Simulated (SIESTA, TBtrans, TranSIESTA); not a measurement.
# point contact of two Rh(111) tips, apexes (Rh and Rh) 2.71 Å apart as built, 3 x 3 cell (relaxed at zero bias, lead layers held): electron transport, part 3 of 4

The experiment to be met: low-temperature conductance histograms of Rh, Pd, Ir and Pt show a single peak, centred between 1.5 and 2.5 G0, taken as a one-atom contact (Quantum properties of atomic-sized conductors (review, 2002), arXiv cond-mat/0208239). Which level of theory is enough for the transmission of point contact of two Rh(111) tips, apexes (Rh and Rh) 2.71 Å apart as built, 3 x 3 cell (relaxed at zero bias, lead layers held)? The current runs along the third cell vector; the first and last atoms are layers of the leads.

SIESTA 5.4.2, TBtrans 5.4.2 and TranSIESTA 5.4.2; PBE, numerical atomic orbitals (SZP), PseudoDojo norm-conserving files converted to PSML; other levels are named step by step (the session's first sound run).

So far, transmission at the Fermi level: step 5 (T(E) at 0 V, case PBE, SZP, periodic) 1.80; step 7 (case basis SZ) 1.71. Also open channels of the lead: step 5 14.6.

### Step 8. The junction at zero bias, case basis DZP

This step: PBE, numerical atomic orbitals (DZP), PseudoDojo norm-conserving files converted to PSML; periodic run of the junction (SIESTA 5.4.2).

Changed here: basis DZP. A smaller basis is cheaper as a rule and a larger one more complete; the conductance shows what that is worth. The electrode was run again at this level first.

DEV.fdf

```
SystemLabel DEV
NumberOfAtoms 71
NumberOfSpecies 1
%block ChemicalSpeciesLabel
  1 45 Rh
%endblock ChemicalSpeciesLabel
LatticeConstant 1.0 Ang
%block LatticeVectors
  8.124657 0.000000 0.000000
  4.062328 7.036159 0.000000
  0.000000 0.000000 24.601390
%endblock LatticeVectors
AtomicCoordinatesFormat Ang
%block AtomicCoordinatesAndAtomicSpecies
  0.000000 0.000000 1.105626 1
  1.354109 2.345386 1.105626 1
  2.708219 4.690773 1.105626 1
  2.708219 0.000000 1.105626 1
  4.062328 2.345386 1.105626 1
  5.416438 4.690773 1.105626 1
  5.416438 0.000000 1.105626 1
  6.770547 2.345386 1.105626 1
  8.124657 4.690773 1.105626 1
  1.354109 0.781795 3.316877 1
  2.708219 3.127182 3.316877 1
  4.062328 5.472568 3.316877 1
  4.062328 0.781795 3.316877 1
  5.416438 3.127182 3.316877 1
  6.770547 5.472568 3.316877 1
  6.770547 0.781795 3.316877 1
  8.124657 3.127182 3.316877 1
  9.478766 5.472568 3.316877 1
  2.708219 1.563591 5.528129 1
  4.062328 3.908977 5.528129 1
  5.416438 6.254364 5.528129 1
  5.416438 1.563591 5.528129 1
  6.770547 3.908977 5.528129 1
  8.124657 6.254364 5.528129 1
  8.124657 1.563591 5.528129 1
  9.478766 3.908977 5.528129 1
  10.832876 6.254364 5.528129 1
  5.413111 4.621130 7.675676 1
  4.117959 2.377505 7.674511 1
  6.708571 2.377327 7.675676 1
  5.416262 3.127081 9.788318 1
  5.416031 3.126947 12.604650 1
  5.415208 4.625117 14.720507 1
  4.118498 2.377816 14.719680 1
  6.713074 2.377149 14.720506 1
  2.708219 1.563591 16.862010 1
  4.062328 3.908977 16.862010 1
  5.416438 6.254364 16.862010 1
  5.416438 1.563591 16.862010 1
  6.770547 3.908977 16.862010 1
  8.124657 6.254364 16.862010 1
  8.124657 1.563591 16.862010 1
  9.478766 3.908977 16.862010 1
  10.832876 6.254364 16.862010 1
  0.000000 0.000000 19.073261 1
  1.354109 2.345386 19.073261 1
  2.708219 4.690773 19.073261 1
  2.708219 0.000000 19.073261 1
  4.062328 2.345386 19.073261 1
  5.416438 4.690773 19.073261 1
  5.416438 0.000000 19.073261 1
  6.770547 2.345386 19.073261 1
  8.124657 4.690773 19.073261 1
  1.354109 0.781795 21.284513 1
  2.708219 3.127182 21.284513 1
  4.062328 5.472568 21.284513 1
  4.062328 0.781795 21.284513 1
  5.416438 3.127182 21.284513 1
  6.770547 5.472568 21.284513 1
  6.770547 0.781795 21.284513 1
  8.124657 3.127182 21.284513 1
  9.478766 5.472568 21.284513 1
  2.708219 1.563591 23.495764 1
  4.062328 3.908977 23.495764 1
  5.416438 6.254364 23.495764 1
  5.416438 1.563591 23.495764 1
  6.770547 3.908977 23.495764 1
  8.124657 6.254364 23.495764 1
  8.124657 1.563591 23.495764 1
  9.478766 3.908977 23.495764 1
  10.832876 6.254364 23.495764 1
%endblock AtomicCoordinatesAndAtomicSpecies
XC.Functional GGA
XC.Authors PBE
PAO.BasisSize DZP
PAO.EnergyShift 0.01 Ry
PAO.SplitNorm 0.15
Mesh.Cutoff 300 Ry
ElectronicTemperature 300 K
Spin non-polarized
MaxSCFIterations 200
SCF.MustConverge true
SCF.DM.Tolerance 0.0001
SCF.H.Tolerance 0.001 eV
SCF.Mixer.Method Pulay
SCF.Mixer.Weight 0.05
SCF.Mixer.History 10
WriteMullikenPop 1
%block kgrid.MonkhorstPack
  4 0 0 0.0
  0 4 0 0.0
  0 0 2 0.0
%endblock kgrid.MonkhorstPack
%block TS.Elecs
  Left
  Right
%endblock TS.Elecs
%block TS.Elec.Left
  HS ELEC.TSHS
  chemical-potential Left
  semi-inf-direction -A3
  electrode-position 1
  bulk false
  Eta 0.0001 eV
  Out-of-core true
  tbt.Out-of-core false
%endblock TS.Elec.Left
%block TS.Elec.Right
  HS ELEC.TSHS
  chemical-potential Right
  semi-inf-direction +A3
  electrode-position end -1
  bulk false
  Eta 0.0001 eV
  Out-of-core true
  tbt.Out-of-core false
%endblock TS.Elec.Right
%block TS.ChemPots
  Left
  Right
%endblock TS.ChemPots
%block TS.ChemPot.Left
  mu V/2
  contour.eq
    begin
      C-Left
      T-Left
    end
%endblock TS.ChemPot.Left
%block TS.Contour.C-Left
  part circle
  from -100.0 eV + V/2 to -10 kT + V/2
  points 40
  method g-legendre
%endblock TS.Contour.C-Left
%block TS.Contour.T-Left
  part tail
  from prev to inf
  points 10
  method g-fermi
%endblock TS.Contour.T-Left
%block TS.ChemPot.Right
  mu -V/2
  contour.eq
    begin
      C-Right
      T-Right
    end
%endblock TS.ChemPot.Right
%block TS.Contour.C-Right
  part circle
  from -100.0 eV - V/2 to -10 kT - V/2
  points 40
  method g-legendre
%endblock TS.Contour.C-Right
%block TS.Contour.T-Right
  part tail
  from prev to inf
  points 10
  method g-fermi
%endblock TS.Contour.T-Right
TS.Elecs.Neglect.Principal true
TS.Contours.Eq.Pole 2.5 eV
%block TS.Contours.nEq
  neq
%endblock TS.Contours.nEq
%block TS.Contour.nEq.neq
  part line
  from -|V|/2 - 5 kT to |V|/2 + 5 kT
  delta 0.02 eV
  method mid-rule
%endblock TS.Contour.nEq.neq
SaveElectrostaticPotential true
DM.UseSaveDM true
SolutionMethod diagon
TS.HS.Save true
```

On the command line:

```sh
> OMP_NUM_THREADS=1 mpirun -n 8 siesta DEV.fdf > dzp.scf0.out
```

Log:

```text
[...]
initatomlists: Number of atoms, orbitals, and projectors:     71  1349  1278
siesta: k-grid: Number of k-points = 23
Attempting to read DM from file... Failed...
InitMesh: MESH = 80 x 80 x 270 = 1728000
[...]
iscf     Eharris(eV)        E_KS(eV)     FreeEng(eV)     dDmax    Ef(eV) dHmax(eV)
[...]
scf:   34  -226508.851492  -226508.851494  -226509.088463  0.000054 -3.641177  0.001897
   scf:   35  -226508.851506  -226508.851500  -226509.088463  0.000051 -3.641249  0.001430
   scf:   36  -226508.851504  -226508.851502  -226509.088464  0.000050 -3.641343  0.001336
   scf:   37  -226508.851507  -226508.851505  -226509.088464  0.000049 -3.641440  0.000477
[...]
SCF Convergence by DM+H criterion
max |DM_out - DM_in|         :     0.0000486242
max |H_out - H_in|      (eV) :     0.0004768284
SCF cycle converged after 37 iterations
siesta:         Total = -226508.851505
siesta:         Fermi =      -3.641440
dhscf: Vacuum level (max, mean) =    1.085213    0.949283 eV
Job completed
```

Run time: 49 min. Hardware: 8 MPI ranks of Arm Neoverse N1, shared host; peak memory 2.5 GiB.

The largest force on an atom between the electrode layers is 0.56 eV/Å; atoms there that the relaxation held count too.

### Step 9. Transmission at zero bias, case basis DZP

This step: PBE, numerical atomic orbitals (DZP), PseudoDojo norm-conserving files converted to PSML; Hamiltonian of the periodic cell between leads' self-energies (TBtrans 5.4.2).

TBT.fdf

```
TS.Voltage 0 eV
TBT.HS DEV.TSHS
%block TBT.k
  4 0 0 0.0
  0 4 0 0.0
  0 0 1 0.0
%endblock TBT.k
%block TBT.Contour.line
  from -1.02 eV to 1.02 eV
  delta 0.04 eV
  method mid-rule
%endblock TBT.Contour.line
TBT.T.Bulk true
TBT.DOS.Gf true
TBT.T.Eig 5
TBT.Elecs.Eta 0.0001 eV
%include DEV.fdf
```

On the command line:

```sh
> OMP_NUM_THREADS=1 mpirun -n 8 tbtrans TBT.fdf > dzp.tbt0.out
```

Log:

```text
[set-up: chosen lines alone; mixer, timer, moment and ruler lines and repeats of a warning are left out throughout]
                           *  WELCOME TO TBtrans  *
reinit: Reading from file TBT.fdf
reinit: System Label: DEV
tbt: Number of transport k-points = 10
tbt: Electronic temperature (reference)             =  300.0000 K
tbt: No applied bias
tbt:           >> Electrodes <<
tbt: >> Left
tbt:   Chemical shift                               =    0.000000 eV
tbt:   Electronic temperature                       =  300.000000 K
[...]
tbt:   Electronic temperature                       =  300.000000 K
tbt:   Electrode self-energy imaginary Eta          =  0.1000E-03 eV
ts:              >> TBtrans contour <<
 Left principal cell is perfect!
 Right principal cell is perfect!
Region (17): [A]-device
  [ 28 -- 44 ]
  [ 1 -- 27 ]
  [ 28 -- 32 ]
  [ 45 -- 71 ]
  [ 32 -- 44 ]
Region (2): [TRI] device region
tbt: [memory] sum of electrode and sparse: 62.494 MB
tbt: Estimated file size of DEV.TBT.nc: 2.653 MB
[...]
Currents (ensure entire Fermi function window):
Left -> Right, V [V] / I [A]:  0.00000     V /  0.00000     A
Left -> Right, V [V] / P [W]:  0.00000     V /  0.00000     W
```

Run time: 25 min. Hardware: 8 MPI ranks; peak memory 1.4 GiB.

One spin. Table of transmission by energy, zero at the Fermi level:

energy (eV), transmission and a bar from the least value:
```
   -1.000       1.09 ##
   -0.920       0.95 
   -0.800       0.99 #
   -0.720       1.18 ###
   -0.600       1.62 ##########
   -0.520       2.56 ########################
   -0.440       2.93 ##############################
   -0.320       2.74 ###########################
   -0.240       2.24 ###################
   -0.160       1.86 ##############
   -0.040       1.72 ############
    0.000       1.73 ############
    0.040       1.89 ##############
    0.160       2.33 #####################
    0.240       2.69 ##########################
    0.320       2.45 #######################
    0.440       2.06 #################
    0.520       2.42 ######################
    0.600       1.38 ######
    0.720       1.11 ##
    0.800       1.06 ##
    0.920       1.00 #
    1.000       0.99 #
```

The conductance is 1.82 G0, 3.8 % under that of the case PBE, SZP, periodic. The largest eigenchannels at the Fermi level pass 0.89, 0.51, 0.30 and 0.026 (means over the transverse mesh).

### Step 10. The junction at zero bias, case functional LDA

This step: LDA, numerical atomic orbitals (SZP), PseudoDojo norm-conserving files converted to PSML; periodic run of the junction (SIESTA 5.4.2).

Changed here: functional LDA. The functional moves the levels of the channel against the Fermi level. The electrode was run again at this level first.

Edit DEV.fdf of step 8 so:

```diff
@@ -86,5 +86,5 @@
 %endblock AtomicCoordinatesAndAtomicSpecies
-XC.Functional GGA
-XC.Authors PBE
-PAO.BasisSize DZP
+XC.Functional LDA
+XC.Authors PW92
+PAO.BasisSize SZP
 PAO.EnergyShift 0.01 Ry
```

On the command line:

```sh
> OMP_NUM_THREADS=1 mpirun -n 8 siesta DEV.fdf > lda.scf0.out
```

Log:

```text
[...]
initatomlists: Number of atoms, orbitals, and projectors:     71   923  1278
siesta: k-grid: Number of k-points = 23
Attempting to read DM from file... Failed...
InitMesh: MESH = 80 x 80 x 270 = 1728000
[...]
iscf     Eharris(eV)        E_KS(eV)     FreeEng(eV)     dDmax    Ef(eV) dHmax(eV)
[...]
scf:   30  -226551.709602  -226551.709600  -226551.945214  0.000027 -3.920104  0.001662
   scf:   31  -226551.709610  -226551.709605  -226551.945215  0.000028 -3.920108  0.001330
   scf:   32  -226551.709612  -226551.709609  -226551.945215  0.000031 -3.920198  0.001335
   scf:   33  -226551.709611  -226551.709610  -226551.945216  0.000020 -3.920188  0.000745
[...]
SCF Convergence by DM+H criterion
max |DM_out - DM_in|         :     0.0000198273
max |H_out - H_in|      (eV) :     0.0007445181
SCF cycle converged after 33 iterations
siesta:         Total = -226551.709610
siesta:         Fermi =      -3.920188
dhscf: Vacuum level (max, mean) =    1.227587    1.053098 eV
Job completed
```

Wall time 18 min (8 MPI ranks); peak memory 2.2 GiB.

The largest force on an atom between the electrode layers is 1.0 eV/Å; atoms there that the relaxation held count too.

### Step 11. T(E) at 0 V, case functional LDA

This step: LDA, numerical atomic orbitals (SZP), PseudoDojo norm-conserving files converted to PSML; Hamiltonian of the periodic cell between leads' self-energies (TBtrans 5.4.2).

TBT.fdf is that of step 9.

On the command line:

```sh
> OMP_NUM_THREADS=1 mpirun -n 8 tbtrans TBT.fdf > lda.tbt0.out
```

Log:

```text
[set-up: chosen lines alone; mixer, timer, moment and ruler lines and repeats of a warning are left out throughout]
                           *  WELCOME TO TBtrans  *
reinit: Reading from file TBT.fdf
reinit: System Label: DEV
tbt: Number of transport k-points = 10
tbt: Electronic temperature (reference)             =  300.0000 K
tbt: No applied bias
tbt:           >> Electrodes <<
tbt: >> Left
tbt:   Chemical shift                               =    0.000000 eV
tbt:   Electronic temperature                       =  300.000000 K
[...]
tbt:   Electronic temperature                       =  300.000000 K
tbt:   Electrode self-energy imaginary Eta          =  0.1000E-03 eV
ts:              >> TBtrans contour <<
 Left principal cell is perfect!
 Right principal cell is perfect!
Region (17): [A]-device
  [ 28 -- 44 ]
  [ 1 -- 27 ]
  [ 28 -- 32 ]
  [ 45 -- 71 ]
  [ 32 -- 44 ]
Region (2): [TRI] device region
tbt: [memory] sum of electrode and sparse: 33.501 MB
tbt: Estimated file size of DEV.TBT.nc: 1.822 MB
[...]
Currents (ensure entire Fermi function window):
Left -> Right, V [V] / I [A]:  0.00000     V /  0.00000     A
Left -> Right, V [V] / P [W]:  0.00000     V /  0.00000     W
```

It took 8.3 min on 8 MPI ranks; peak memory 0.84 GiB.

One spin. Transmission against energy, zero at the Fermi level:

| energy (eV) | transmission |
| --- | --- |
| -1.000 | 1.08 |
| -0.920 | 0.942 |
| -0.880 | 0.944 |
| -0.800 | 0.981 |
| -0.720 | 1.14 |
| -0.640 | 1.39 |
| -0.600 | 1.56 |
| -0.520 | 2.31 |
| -0.440 | 2.88 |
| -0.360 | 2.70 |
| -0.320 | 2.79 |
| -0.280 | 2.87 |
| -0.240 | 2.69 |
| -0.160 | 2.08 |
| -0.120 | 1.91 |
| -0.040 | 1.74 |
| 0.000 | 1.78 |
| 0.040 | 1.95 |
| 0.120 | 2.36 |
| 0.160 | 2.35 |
| 0.240 | 2.68 |
| 0.320 | 2.37 |
| 0.360 | 2.33 |
| 0.440 | 2.03 |
| 0.480 | 2.38 |
| 0.520 | 2.32 |
| 0.600 | 1.33 |
| 0.640 | 1.23 |
| 0.720 | 1.09 |
| 0.800 | 1.03 |
| 0.880 | 1.02 |
| 0.920 | 1.00 |
| 1.000 | 1.00 |

The conductance is 1.87 G0, 1.1 % under that of the case PBE, SZP, periodic. The largest eigenchannels at the Fermi level pass 0.92, 0.54, 0.29 and 0.026 (means over the transverse mesh).

### Step 12. Transmission at zero bias, case transverse k mesh 1×1

This step: PBE, numerical atomic orbitals (SZP), PseudoDojo norm-conserving files converted to PSML; Hamiltonian of the periodic cell between leads' self-energies (TBtrans 5.4.2).

Changed here: transverse k mesh 1×1. Tunnelling and scattering vary across the zone, so the transverse mesh is tested.

Edit TBT.fdf of step 11 so:

```diff
@@ -3,4 +3,4 @@
 %block TBT.k
-  4 0 0 0.0
-  0 4 0 0.0
+  1 0 0 0.0
+  0 1 0 0.0
   0 0 1 0.0
```

On the command line:

```sh
> OMP_NUM_THREADS=1 mpirun -n 8 tbtrans TBT.fdf > gamma.tbt0.out
```

Log:

```text
[set-up: chosen lines alone; mixer, timer, moment and ruler lines and repeats of a warning are left out throughout]
                           *  WELCOME TO TBtrans  *
reinit: Reading from file TBT.fdf
reinit: System Label: DEV
tbt: Number of transport k-points = 1
tbt: Electronic temperature (reference)             =  300.0000 K
tbt: No applied bias
tbt:           >> Electrodes <<
tbt: >> Left
tbt:   Chemical shift                               =    0.000000 eV
tbt:   Electronic temperature                       =  300.000000 K
[...]
tbt:   Electronic temperature                       =  300.000000 K
tbt:   Electrode self-energy imaginary Eta          =  0.1000E-03 eV
ts:              >> TBtrans contour <<
 Left principal cell is perfect!
 Right principal cell is perfect!
Region (17): [A]-device
  [ 28 -- 44 ]
  [ 1 -- 27 ]
  [ 28 -- 32 ]
  [ 45 -- 71 ]
  [ 32 -- 44 ]
Region (2): [TRI] device region
tbt: [memory] sum of electrode and sparse: 34.140 MB
tbt: Estimated file size of DEV.TBT.nc: 195.844 kB
[...]
Currents (ensure entire Fermi function window):
Left -> Right, V [V] / I [A]:  0.00000     V /  0.00000     A
Left -> Right, V [V] / P [W]:  0.00000     V /  0.00000     W
```

It took 52 s on 8 MPI ranks; peak memory 0.85 GiB.

One spin. Transmission against energy, zero at the Fermi level:

energy (eV), transmission and a bar:
```
   -1.000       1.16 ###########
   -0.920       0.64 ######
   -0.800       0.39 ###
   -0.720       0.46 ####
   -0.600       1.34 #############
   -0.520       1.86 ###################
   -0.440       2.19 ######################
   -0.320       1.11 ###########
   -0.240       0.58 #####
   -0.160       1.43 ##############
   -0.040       1.42 ##############
    0.000       1.67 #################
    0.040       1.87 ###################
    0.160       2.51 ##########################
    0.240       2.89 ##############################
    0.320       2.72 ############################
    0.440       1.97 ####################
    0.520       2.09 #####################
    0.560       2.70 ############################
    0.600       2.63 ###########################
    0.720       0.91 #########
    0.800       0.37 ###
    0.920       0.12 
    1.000       0.27 ##
```

The conductance is 1.70 G0, 10 % under that of the case PBE, SZP, periodic. The largest eigenchannels at the Fermi level pass 0.92, 0.36, 0.35 and 0.022.

### Step 13. The junction at zero bias

This step: PBE, numerical atomic orbitals (SZP), PseudoDojo norm-conserving files converted to PSML; open system by non-equilibrium Green functions (TranSIESTA 5.4.2).

Changed here: open boundaries. A periodic run needs no contour and no self-energies in its cycle; at zero bias it agrees with the open one where the leads screen well.

Edit DEV.fdf of step 10 so:

```diff
@@ -86,4 +86,4 @@
 %endblock AtomicCoordinatesAndAtomicSpecies
-XC.Functional LDA
-XC.Authors PW92
+XC.Functional GGA
+XC.Authors PBE
 PAO.BasisSize SZP
@@ -96,4 +96,6 @@
 SCF.MustConverge true
-SCF.DM.Tolerance 0.0001
-SCF.H.Tolerance 0.001 eV
+SCF.DM.Tolerance 0.002
+SCF.H.Tolerance 0.03 eV
+TS.SCF.DM.Tolerance 0.0001
+TS.SCF.H.Tolerance 2.205e-04 Ry
 SCF.Mixer.Method Pulay
@@ -188,3 +190,5 @@
 DM.UseSaveDM true
-SolutionMethod diagon
-TS.HS.Save true
+SolutionMethod transiesta
+TS.Voltage 0 eV
+TS.SCF.dQ.Converge false
+TS.Contours.nEq.Eta 0.005 eV
```

On the command line:

```sh
> OMP_NUM_THREADS=1 mpirun -n 8 siesta DEV.fdf > open.scf0.out
```

Log:

```text
[...]
initatomlists: Number of atoms, orbitals, and projectors:     71   923  1278
siesta: k-grid: Number of k-points = 23
ts: Voltage                                         =    0.0000 Volts
Attempting to read DM, EDM from TSDE file... Failed...
Attempting to read DM from file... Failed...
InitMesh: MESH = 80 x 80 x 270 = 1728000
[...]
iscf     Eharris(eV)        E_KS(eV)     FreeEng(eV)     dDmax    Ef(eV) dHmax(eV)
[...]
ts-scf:   11  -226525.872816  -226527.583305  -226527.583305  0.004387 -4.330116  0.221803
ts-q:   287.491   457.795     1.848   457.506     1.812  0.161E+01
ts-scf:   12  -226522.078840  -226525.051403  -226525.051403  0.006895 -4.330116  0.055509
ts-q:   287.464   457.775     1.848   457.484     1.815  0.154E+01
ts-scf:   13  -226524.358652  -226524.734044  -226524.734044  0.001531 -4.330116  0.050781
ts-q:   287.462   457.772     1.848   457.484     1.815  0.154E+01
ts-scf:   14  -226524.738167  -226524.737988  
[...]
Total charge                  [Q]  :   1207.92538
Excess charge                [dQ]  :  9.25377E-01
siesta:         Total = -226498.563072
siesta:         Fermi =      -4.330116
dhscf: Vacuum level (max, mean) =    0.102417   -0.123179 eV
Job completed
```

Run time: 27 min. Hardware: 8 MPI ranks; peak memory 2.5 GiB.

The run finished with changed settings (negf = true); it serves as a test.

The cycle met its tolerances with 0.93 electrons too many, so this case is not a sound solution and its transmission is not used. The charge balance is the check that shows it.

(Continued in part 4 of 4.)

[Logs are printed without paths, hosts, clocks, repeated set-up lines and the standing remarks that a program may print on its own settings, such as how far it seeks lower states.]

[Hosts, paths, dates, database ids (printed as entryN), source tags and the programs' standing remarks are cut or masked in the printed files.]

[The hand estimate by Mott's formula is printed only where it lies within 25 % of the full integral.]
